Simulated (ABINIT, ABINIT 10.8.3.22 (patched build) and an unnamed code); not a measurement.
## Excitons of Diamond (Fd-3m, 2 atoms a cell) on ever denser meshes

Wanted: excitons and ε₂ of Diamond (Fd-3m, 2 atoms a cell), with cost.

Method: LDA and many-body steps on it, plane waves, in ABINIT 10.8.3.22 (patched build) and the unnamed code.

### 1. The starting structure

It takes space group Fd-3m (No. 227, cubic). The conventional cell has a = 3.567 Å, b = 3.567 Å, c = 3.567 Å, α = 90.00°, β = 90.00°, γ = 90.00°. Nearest to C lie 4 C at 1.54 Å.

The cell and positions come from the Crystallography Open Database and are kept as given unless a step says otherwise.

### 2. Empty states on the mesh, 6×6×6 mesh, 29 bands

This step: ABINIT 10.8.3.22 (patched build); DFT, LDA, plane waves, norm-conserving pseudopotentials.

The sums over transitions need many empty states on a uniform mesh; this step solves for them.

run.abi

```
acell 3*1.0 Angstrom
rprim 
  -0.000000000000 1.783370000000 1.783370000000
  1.783370000000 -0.000000000000 1.783370000000
  1.783370000000 1.783370000000 0.000000000000
ntypat 1
znucl 6
natom 2
typat 1 1
xred 
  -0.000000000000 0.000000000000 0.000000000000
  0.250000000000 0.250000000000 0.250000000000
pp_dirpath "pseudos"
pseudos "C.upf"
ecut 37
ngkpt 6 6 6
nshiftk 1
shiftk 0 0 0
kptopt 1
chksymbreak 0
iscf -2
irdden 1
istwfk *1
nband 29
nbdbuf 4
tolwfr 1e-09
nstep 60
prtvol 0
indata_prefix "in"
outdata_prefix "out"
tmpdata_prefix "tmp"
```

Started as:

```sh
$ abinit run.abi > log
```

Numbers of over 12 decimals in the logs are rounded to 6 here.

The program printed:

```text
.Version 10.8.3.22 of ABINIT. v10.8.2 released Aug 2026.

 Symmetries : space group Fd -3 m (#227); Bravais cF (face-center cubic)
[... echo of the input left out ...]
== DATASET  1 ==================================================================
-   mpi_nproc: 1, omp_nthreads: -1 (-1 if OMP is not activated)

--- !DatasetInfo
iteration_state: {dtset: 1, }
dimensions: {natom: 2, nkpt: 16, mband: 29, nsppol: 1, nspinor: 1, nspden: 1, mpw: 869, }
cutoff_energies: {ecut:  37.0, pawecutdg:  -1.0, }
[...]
1.06680    1.36034    1.36034    1.37476    1.37476    1.37476    1.62998    2.09089
   2.09089    2.09089    2.87710    2.87710    2.87710    3.03591    3.03591    3.11370
   3.11370    3.11370    3.25956    3.25956    3.25956
 prteigrs : prtvol=0 or 1, do not print more k-points.

== END DATASET(S) ==============================================================
================================================================================

 -outvars: echo values of variables after computation  --------
            nband          29
             nkpt          16
          spgroup         227
 [... the other variables as echoed above ...]

 Calculation completed.
```

Elapsed: 5.5 s, on 1 MPI rank of Arm Neoverse V1, shared host; peak memory 0.06 GiB.

Numbers from this step:

| Quantity | Value |
| --- | --- |
| gap | 4.162 eV |
| k of the valence top | 0, 0, 0 |
| k of the conduction bottom | 0.3333, 0.3333, 0 |
| least direct gap | 5.561 eV |
| k points computed | 16 |
| lowest point of the top converged band, above the valence top | 67.3667 eV |

On this mesh the gap is 4.162 eV.

The density comes from a self-consistent run that is not shown.

### 3. Screening, 6×6×6 mesh, 25 bands, screening to 119.7 eV

The RPA dielectric matrix is built and inverted for each q.

This step: RPA screening on LDA, plane waves, norm-conserving pseudopotentials.

Changes to run.abi since step 2:

```diff
@@ -20,10 +20,11 @@
 chksymbreak 0
-iscf -2
-irdden 1
 istwfk *1
-nband 29
-nbdbuf 4
-tolwfr 1e-09
-nstep 60
-prtvol 0
+occopt 1
+irdwfk 1
+optdriver 3
+nband 25
+ecuteps 4.4
+inclvkb 2
+awtr 1
+symchi 1
 indata_prefix "in"
```

Started as:

```sh
$ abinit run.abi > log
```

The program printed:

```text
.Version 10.8.3.22 of ABINIT. v10.8.2 released Aug 2026.

 Symmetries : space group Fd -3 m (#227); Bravais cF (face-center cubic)
[... echo of the input left out ...]
== DATASET  1 ==================================================================
-   mpi_nproc: 1, omp_nthreads: -1 (-1 if OMP is not activated)

--- !DatasetInfo
iteration_state: {dtset: 1, }
dimensions: {natom: 2, nkpt: 16, mband: 25, nsppol: 1, nspinor: 1, nspden: 1, mpw: 869, }
cutoff_energies: {ecut:  37.0, pawecutdg:  -1.0, }
[...]
--------------------------------------------------------------------------------
[... chi0 elements left out ...]
 For q-point:  0.000010 0.000020 0.000030
  dielectric constant =   5.9727
  dielectric constant without local fields =   6.2210

  Average fulfillment of the sum rule on Im[epsilon] for q-point    1 :     60.98  [%]
[... wings left out ...]
  q-point number  2        q = ( 0.166667, 0.000000, 0.000000) [r.l.u.]
--------------------------------------------------------------------------------
[... chi0 elements left out ...]
  Average fulfillment of the sum rule on Im[epsilon] for q-point    2 :     89.57  [%]

 [... 14 further q-points ...]
```

The job ended after 11 s (1 MPI rank; peak memory 0.11 GiB).

This step gave:

| Quantity | Value |
| --- | --- |
| ε∞ with local fields, on this mesh, along the program's q direction | 5.973 |
| the same without local fields | 6.221 |
| plasma frequency | 31.18 eV |
| plane waves in the screening matrix | 27 |

Local fields lower ε∞ by 4 %. On a Γ-centred mesh this coarse the value itself is usually too large, while a short band sum pulls it down.

### 4. Self-energy, 6×6×6 mesh, 25 bands, screening to 119.7 eV

The self-energy is evaluated for the states that the input lists, and the levels follow from it, in one-shot runs by the linearised quasiparticle equation.

This step: G0W0 on LDA, plane waves, norm-conserving pseudopotentials.

Changes to run.abi since step 3:

```diff
@@ -23,8 +23,17 @@
 irdwfk 1
-optdriver 3
+optdriver 4
 nband 25
+gwcalctyp 0
+ecutsigx 37
+symsigma 1
+nkptgw 2
+kptgw 
+  0.0000000000 0.0000000000 0.0000000000
+  0.3333333333 0.3333333333 0.0000000000
+bdgw 
+  2 7
+  3 6
 ecuteps 4.4
-inclvkb 2
-awtr 1
-symchi 1
+irdscr 1
+ppmodel 1
 indata_prefix "in"
```

Started as:

```sh
$ abinit run.abi > log
```

The program printed:

```text
.Version 10.8.3.22 of ABINIT. v10.8.2 released Aug 2026.

 Symmetries : space group Fd -3 m (#227); Bravais cF (face-center cubic)
[... echo of the input left out ...]
== DATASET  1 ==================================================================
-   mpi_nproc: 1, omp_nthreads: -1 (-1 if OMP is not activated)

--- !DatasetInfo
iteration_state: {dtset: 1, }
dimensions: {natom: 2, nkpt: 16, mband: 25, nsppol: 1, nspinor: 1, nspden: 1, mpw: 869, }
cutoff_energies: {ecut:  37.0, pawecutdg:  -1.0, }
[...]
Band     E0 <VxcDFT>   SigX SigC(E0)      Z dSigC/dE  Sig(E)    E-E0       E
[...]
5  14.197 -14.412  -8.811  -4.298   0.844  -0.185 -13.312   1.100  15.297
        6  17.756 -13.422  -7.015  -5.040   0.844  -0.185 -12.269   1.153  18.910

== END DATASET(S) ==============================================================
================================================================================

 -outvars: echo values of variables after computation  --------
           etotal      0.0000000000E+00
            nband          25
             nkpt          16
          spgroup         227
 [... the other variables as echoed above ...]

 Calculation completed.
```

Wall time 2.3 s (1 MPI rank); peak memory 0.13 GiB.

Numbers from this step:

```
G0W0 gap on the points computed              : 5.388 eV
starting gap on the mesh                     : 4.162 eV
k of the valence top                         : 0, 0, 0
k of the conduction bottom                   : 0.3333, 0.3333, 0
least direct G0W0 gap on the computed points : 7.195 eV
```

The gap on the mesh goes from 4.16 eV to 5.39 eV, a correction of +1.23 eV.

The gap opens by 1.226 eV; the next steps shift the empty bands rigidly by 1.226 eV. The least direct G0W0 gap is 7.195 eV, so this shift leaves the direct transitions −0.41 eV off.

### 5. Excitons

Light makes an electron and a hole together. The Bethe-Salpeter equation adds their screened attraction and their exchange, in a window of bands around the gap.

This step: Bethe-Salpeter equation on LDA with a scissors shift, plane waves, norm-conserving pseudopotentials.

Changes to run.abi since step 4:

```diff
@@ -23,17 +23,17 @@
 irdwfk 1
-optdriver 4
-nband 25
-gwcalctyp 0
-ecutsigx 37
-symsigma 1
-nkptgw 2
-kptgw 
-  0.0000000000 0.0000000000 0.0000000000
-  0.3333333333 0.3333333333 0.0000000000
-bdgw 
-  2 7
-  3 6
-ecuteps 4.4
+optdriver 99
+bs_calctype 1
+mbpt_sciss 1.226 eV
+bs_loband 2
+nband 7
+bs_exchange_term 1
+bs_coulomb_term 11
+bs_coupling 0
+bs_algorithm 1
+bs_freq_mesh 0 13 0.1 eV
+zcut 0.15 eV
+ecuteps 4
+ecutwfn 18.5
+inclvkb 2
 irdscr 1
-ppmodel 1
 indata_prefix "in"
```

Started as:

```sh
$ abinit run.abi > log
```

The program printed:

```text
.Version 10.8.3.22 of ABINIT. v10.8.2 released Aug 2026.

 Symmetries : space group Fd -3 m (#227); Bravais cF (face-center cubic)
[... echo of the input left out ...]
== DATASET  1 ==================================================================
-   mpi_nproc: 1, omp_nthreads: -1 (-1 if OMP is not activated)

--- !DatasetInfo
iteration_state: {dtset: 1, }
dimensions: {natom: 2, nkpt: 16, mband: 7, nsppol: 1, nspinor: 1, nspden: 1, mpw: 302, }
cutoff_energies: {ecut:  18.5, pawecutdg:  -1.0, }
electrons: {nelect:   8.00000000E+00, charge:   0.00000000E+00, occopt:   1.00000000E+00, tsmear:   1.00000000E-02, }

 Exciton: Calculation of dielectric properties by solving the Bethe-Salpeter equation
 in frequency domain and reciprocal space on a transitions basis set.
 Based on a program developed by L. Reining, V. Olevano, F. Sottile,
 S. Albrecht, and G. Onida. Incorporated in ABINIT by M. Giantomassi.

.Using double precision arithmetic ; gwpc =  8

[... cell and pseudopotentials left out ...]
--------------------------------------------------------------------------------

 ==== K-mesh for the wavefunctions ====
 Number of points in the irreducible wedge :    16
[... list of points left out ...]
 Together with 48 symmetry operations and time-reversal symmetry
 yields   216 points in the full Brillouin Zone.

 ==== Q-mesh for the screening function ====
 Number of points in the irreducible wedge :    16
[... list of points left out ...]
 Together with 48 symmetry operations and time-reversal symmetry
 yields   216 points in the full Brillouin Zone.

 vcoul_init : cutoff-mode = AUXILIARY_FUNCTION
 q-points for optical limit:   1
     1)      0.000010    0.000020    0.000030
 setmesh: FFT mesh size selected  =    20x   20x   20
          total number of points  =         8000

 ==== Fundamental parameters for the solution of the Bethe-Salpeter equation: ====
 Algorithm: Direct diagonalization.
 Dimension of the v, W matrices,  npweps  = 27
 Cutoff for the wavefunctions,    npwwfn  = 283
 Number of k-points in the IBZ,   nkibz   = 16
 Highest empty band included,     nband   = 7
 === Spin UP ===
 Number of resonant transitions          1944
 Lowest occupied state                   2
 Highest occupied state                  4
 Lowest unoccupied state                 5
 Highest unoccupied state                7
 Minimum frequency [eV]           Emin    =   0.00
 Maximum frequency [eV]           Emax    =  13.00
 Frequency step [eV]              dE      =   0.10
 Lorentzian broadening [eV]       eta     =   0.15
 RPA L0 with KS energies and KS wavefunctions
 Scissors operator energy [eV] =          1.23
 Local fields effects (v term) included
 Excitonic effects (W term) included
 Full W_GG' included
 W is read from an external SCR file
 Resonant-only calculation (Hermitian case)

 Calculating epsilon_Macro(q-->0,w), along the following directions:
 q = (  0.619341  0.000000  0.000000) [r.l.u.]
 q = (  0.000000  0.619341  0.000000) [r.l.u.]
 q = (  0.000000  0.000000  0.619341) [r.l.u.]
 q = ( -0.000000  0.536365  0.536365) [r.l.u.]
 q = (  0.536365  0.000000  0.536365) [r.l.u.]
 q = (  0.536365  0.536365  0.000000) [r.l.u.]
 Number of electrons calculated from density =    7.9965; Expected =    8.0000
 average of density, n =  0.104459
 r_s =    1.3172
 omega_plasma =   31.1766 [eV]

. Writing resonant excitonic Hamiltonian on file out_BSR; file size=   0.03 [Gb].
 Direct diagonalization of the resonant excitonic Hamiltonian, Matrix size= 1944
. Using LAPACK sequential version.
 Excitonic eigenvalues in eV up to n=   32
   6.26367   6.26387   6.26390   6.26462   6.26464   6.26485   6.27639   6.27639
   6.31233   7.79957   7.79958   7.81126   7.81130   7.81131   7.85912   8.15753
   8.15873   8.15886   8.17465   8.17474   8.17571   8.20789   8.20792   8.20793
   8.21533   8.21534   8.21542   8.55638   8.55731   8.55740   8.59746   8.59753

 First excitonic eigenvalue=    6.26 [eV]
 Last  excitonic eigenvalue=   29.98 [eV]

 GW  direct gap       6.79  0.00 [eV]
 EXC direct gap       6.26  0.00 [eV]
 EXC binding energy   0.52  0.00 [eV]

 Excitonic eigenvalues up to the GW energy gap [eV]
  1 (  6.26  0.00)
  2 (  6.26  0.00)
  3 (  6.26  0.00)
  4 (  6.26  0.00)
  5 (  6.26  0.00)
  6 (  6.26  0.00)
  7 (  6.28  0.00)
  8 (  6.28  0.00)
  9 (  6.31  0.00)

 Macroscopic dielectric function:
 omega [eV] <KS_RPA_nlf>  <GW_RPA_nlf>  <BSE>
   0.0000   5.8089   0.0000   5.2909   0.0000   5.9424   0.0000
   0.1000   5.8095   0.0015   5.2913   0.0010   5.9429   0.0016
   0.2000   5.8110   0.0031   5.2923   0.0021   5.9445   0.0032
   0.3000   5.8136   0.0046   5.2940   0.0031   5.9472   0.0048
   0.4000   5.8172   0.0062   5.2965   0.0042   5.9509   0.0064
   0.5000   5.8218   0.0078   5.2996   0.0052   5.9558   0.0081
   0.6000   5.8275   0.0094   5.3034   0.0063   5.9617   0.0097
   0.7000   5.8343   0.0110   5.3080   0.0074   5.9687   0.0114
   0.8000   5.8421   0.0126   5.3132   0.0084   5.9769   0.0131
   0.9000   5.8510   0.0142   5.3192   0.0095   5.9861   0.0148

 Writing KS-RPA macroscopic dielectric function without local fields to file: out_RPA_NLF_MDF
 Writing GW-RPA macroscopic dielectric function without local fields to file: out_GW_NLF_MDF
 Writing EXC Macroscopic dielectric function to file: out_EXC_MDF

== END DATASET(S) ==============================================================
================================================================================

 -outvars: echo values of variables after computation  --------
           etotal      0.0000000000E+00
            nband           7
             nkpt          16
          spgroup         227
 [... the other variables as echoed above ...]

 Calculation completed.
```

Run time: 3 min. Hardware: 1 MPI rank; peak memory 0.12 GiB.

This step gave:

```
direct gap of the transition levels                            : 6.787 eV
transitions in the window                                      : 1944
first strong exciton (over a fiftieth of the strongest listed) : 6.264 eV
lowest state                                                   : 6.264 eV
binding of the lowest state below the direct gap               : 0.5233 eV
Coulomb term of one mesh cell                                  : 0.5079 eV
```

The binding is 1.0 times the screened Coulomb term of one mesh cell (0.51 eV), so it is not shown settled.

The lowest state lies at 6.264 eV, 0.523 eV under the direct gap.

Lines within 3 meV are set at the lowest of them, and the highest group, which the list may cut short, is left out. Exciton lines, with heights relative to the strongest:

```csv
position (eV),lines merged,"oscillator strength, relative"
6.264,6,100
6.276,2,0.0
6.312,1,0.0
7.800,2,0.0
7.811,3,0.0
7.859,1,0.0
```

The ε₂ has structure finer than the step of the table below, so its rows give means over 0.5 eV, whole bins alone (the curve runs from 0 to 13 eV). Peaks (eV: height): BSE 6.30: 8.61, 8.20: 20.0, 10.10: 19.1, 10.50: 22.5, 11.50: 29.5; no electron-hole interaction 9.10: 10.1, 11.10: 16.2, 12.30: 47.2; Kohn-Sham, no shift 7.90: 10.7, 9.90: 15.9, 11.00: 49.3.

Mean over the three Cartesian directions of q; broadening 0.15 eV; transition window only. Limits: finite bands, cutoff and mesh; coarse k mesh; exciton not shown settled in the k mesh. ε₂ against photon energy; means over each step:

```csv
photon energy (eV),BSE,no electron-hole interaction,"Kohn-Sham, no shift"
0.5,0.00812,0.00524,0.00780
1.0,0.0166,0.0106,0.0159
1.5,0.0258,0.0164,0.0248
2.0,0.0362,0.0227,0.0351
2.5,0.0485,0.0299,0.0477
3.0,0.0639,0.0384,0.0640
3.5,0.0843,0.0488,0.0875
4.0,0.113,0.0624,0.126
4.5,0.160,0.0814,0.213
5.0,0.252,0.111,0.597
5.5,0.537,0.168,3.50
6.0,3.41,0.336,1.08
6.5,3.90,1.98,0.590
7.0,1.02,2.68,1.32
7.5,1.74,0.611,6.05
8.0,11.2,0.786,7.33
8.5,11.7,3.82,4.65
9.0,6.47,7.83,4.07
9.5,6.73,5.52,8.32
10.0,13.5,3.85,12.1
10.5,17.9,5.86,12.1
11.0,14.4,12.2,35.2
11.5,24.1,9.34,9.61
12.0,6.66,26.0,4.34
12.5,2.55,23.3,4.63
```

### 6. Triplet (no exchange term)

Changes to run.abi since step 5:

```diff
@@ -28,3 +28,3 @@
 nband 7
-bs_exchange_term 1
+bs_exchange_term 0
 bs_coulomb_term 11
@@ -32,3 +32,3 @@
 bs_algorithm 1
-bs_freq_mesh 0 13 0.1 eV
+bs_freq_mesh 0 11 0.1 eV
 zcut 0.15 eV
```

Started as:

```sh
$ abinit run.abi > log
```

The program printed:

```text
.Version 10.8.3.22 of ABINIT. v10.8.2 released Aug 2026.

 Symmetries : space group Fd -3 m (#227); Bravais cF (face-center cubic)
[... echo of the input left out ...]
== DATASET  1 ==================================================================
-   mpi_nproc: 1, omp_nthreads: -1 (-1 if OMP is not activated)

--- !DatasetInfo
iteration_state: {dtset: 1, }
dimensions: {natom: 2, nkpt: 16, mband: 7, nsppol: 1, nspinor: 1, nspden: 1, mpw: 302, }
cutoff_energies: {ecut:  18.5, pawecutdg:  -1.0, }
electrons: {nelect:   8.00000000E+00, charge:   0.00000000E+00, occopt:   1.00000000E+00, tsmear:   1.00000000E-02, }

 Exciton: Calculation of dielectric properties by solving the Bethe-Salpeter equation
 in frequency domain and reciprocal space on a transitions basis set.
 Based on a program developed by L. Reining, V. Olevano, F. Sottile,
 S. Albrecht, and G. Onida. Incorporated in ABINIT by M. Giantomassi.

.Using double precision arithmetic ; gwpc =  8

[... cell and pseudopotentials left out ...]
--------------------------------------------------------------------------------

 ==== K-mesh for the wavefunctions ====
 Number of points in the irreducible wedge :    16
[... list of points left out ...]
 Together with 48 symmetry operations and time-reversal symmetry
 yields   216 points in the full Brillouin Zone.

 ==== Q-mesh for the screening function ====
 Number of points in the irreducible wedge :    16
[... list of points left out ...]
 Together with 48 symmetry operations and time-reversal symmetry
 yields   216 points in the full Brillouin Zone.

 vcoul_init : cutoff-mode = AUXILIARY_FUNCTION
 q-points for optical limit:   1
     1)      0.000010    0.000020    0.000030
 setmesh: FFT mesh size selected  =    20x   20x   20
[...]
average of density, n =  0.104459
 r_s =    1.3172
 omega_plasma =   31.1766 [eV]

. Writing resonant excitonic Hamiltonian on file out_BSR; file size=   0.03 [Gb].
 Direct diagonalization of the resonant excitonic Hamiltonian, Matrix size= 1944
. Using LAPACK sequential version.
 Excitonic eigenvalues in eV up to n=   32
   6.24944   6.25764   6.25791   6.25795   6.25842   6.25844   6.26110   6.26113
   6.26143   7.73258   7.76991   7.76994   7.80794   7.80795   7.80798   8.14175
   8.14373   8.14394   8.16486   8.16502   8.16644   8.19689   8.19698   8.19703
   8.20789   8.20792   8.20793   8.46446   8.53548   8.53691   8.53704   8.57811

 First excitonic eigenvalue=    6.25 [eV]
 Last  excitonic eigenvalue=   29.97 [eV]

 GW  direct gap       6.79  0.00 [eV]
 EXC direct gap       6.25  0.00 [eV]
 EXC binding energy   0.54  0.00 [eV]

 Excitonic eigenvalues up to the GW energy gap [eV]
  1 (  6.25  0.00)
  2 (  6.26  0.00)
  3 (  6.26  0.00)
[...]
8 (  6.26  0.00)
  9 (  6.26  0.00)

 Macroscopic dielectric function:
 omega [eV] <KS_RPA_nlf>  <GW_RPA_nlf>  <BSE>
   0.0000   5.8089   0.0000   5.2909   0.0000   6.0402   0.0000
   0.1000   5.8095   0.0015   5.2913   0.0010   6.0408   0.0017
   0.2000   5.8110   0.0031   5.2923   0.0021   6.0425   0.0034
[...]
0.8000   5.8421   0.0126   5.3132   0.0084   6.0765   0.0137
   0.9000   5.8510   0.0142   5.3192   0.0095   6.0863   0.0155

 Writing KS-RPA macroscopic dielectric function without local fields to file: out_RPA_NLF_MDF
 Writing GW-RPA macroscopic dielectric function without local fields to file: out_GW_NLF_MDF
 Writing EXC Macroscopic dielectric function to file: out_EXC_MDF

== END DATASET(S) ==============================================================
================================================================================

 -outvars: echo values of variables after computation  --------
           etotal      0.0000000000E+00
            nband           7
             nkpt          16
          spgroup         227
 [... the other variables as echoed above ...]

 Calculation completed.
```

Wall time 3 min (1 MPI rank); peak memory 0.12 GiB.

The lowest triplet lies at 6.249 eV; without spin-orbit coupling triplets are dark, so no spectrum is read.

(Continued in part 2 of 3.)

[Paths, hosts, dates, memory and timing lines, banners, echoed tables and standing remarks are left out of the program output.]

[Logs are printed without paths, hosts, clocks, repeated set-up lines and the standing remarks that a program may print on its own settings, such as how far it seeks lower states.]

[Runs of the session that timed out or met a known fault of the program may be left out.]

[Hosts, paths, dates, database ids (printed as entryN), source tags and the programs' standing remarks are cut or masked in the printed files.]

[G0W0 gaps are taken among the corrected bands and points alone; a level outside them can change the order at an edge.]

[Where the unnamed code stands beside ABINIT at settings called matched, ABINIT's density can come from a denser mesh and the files from another edition; pairs whose starting gaps differed by over 0.03 eV were left out, so agreement reads better than it is.]
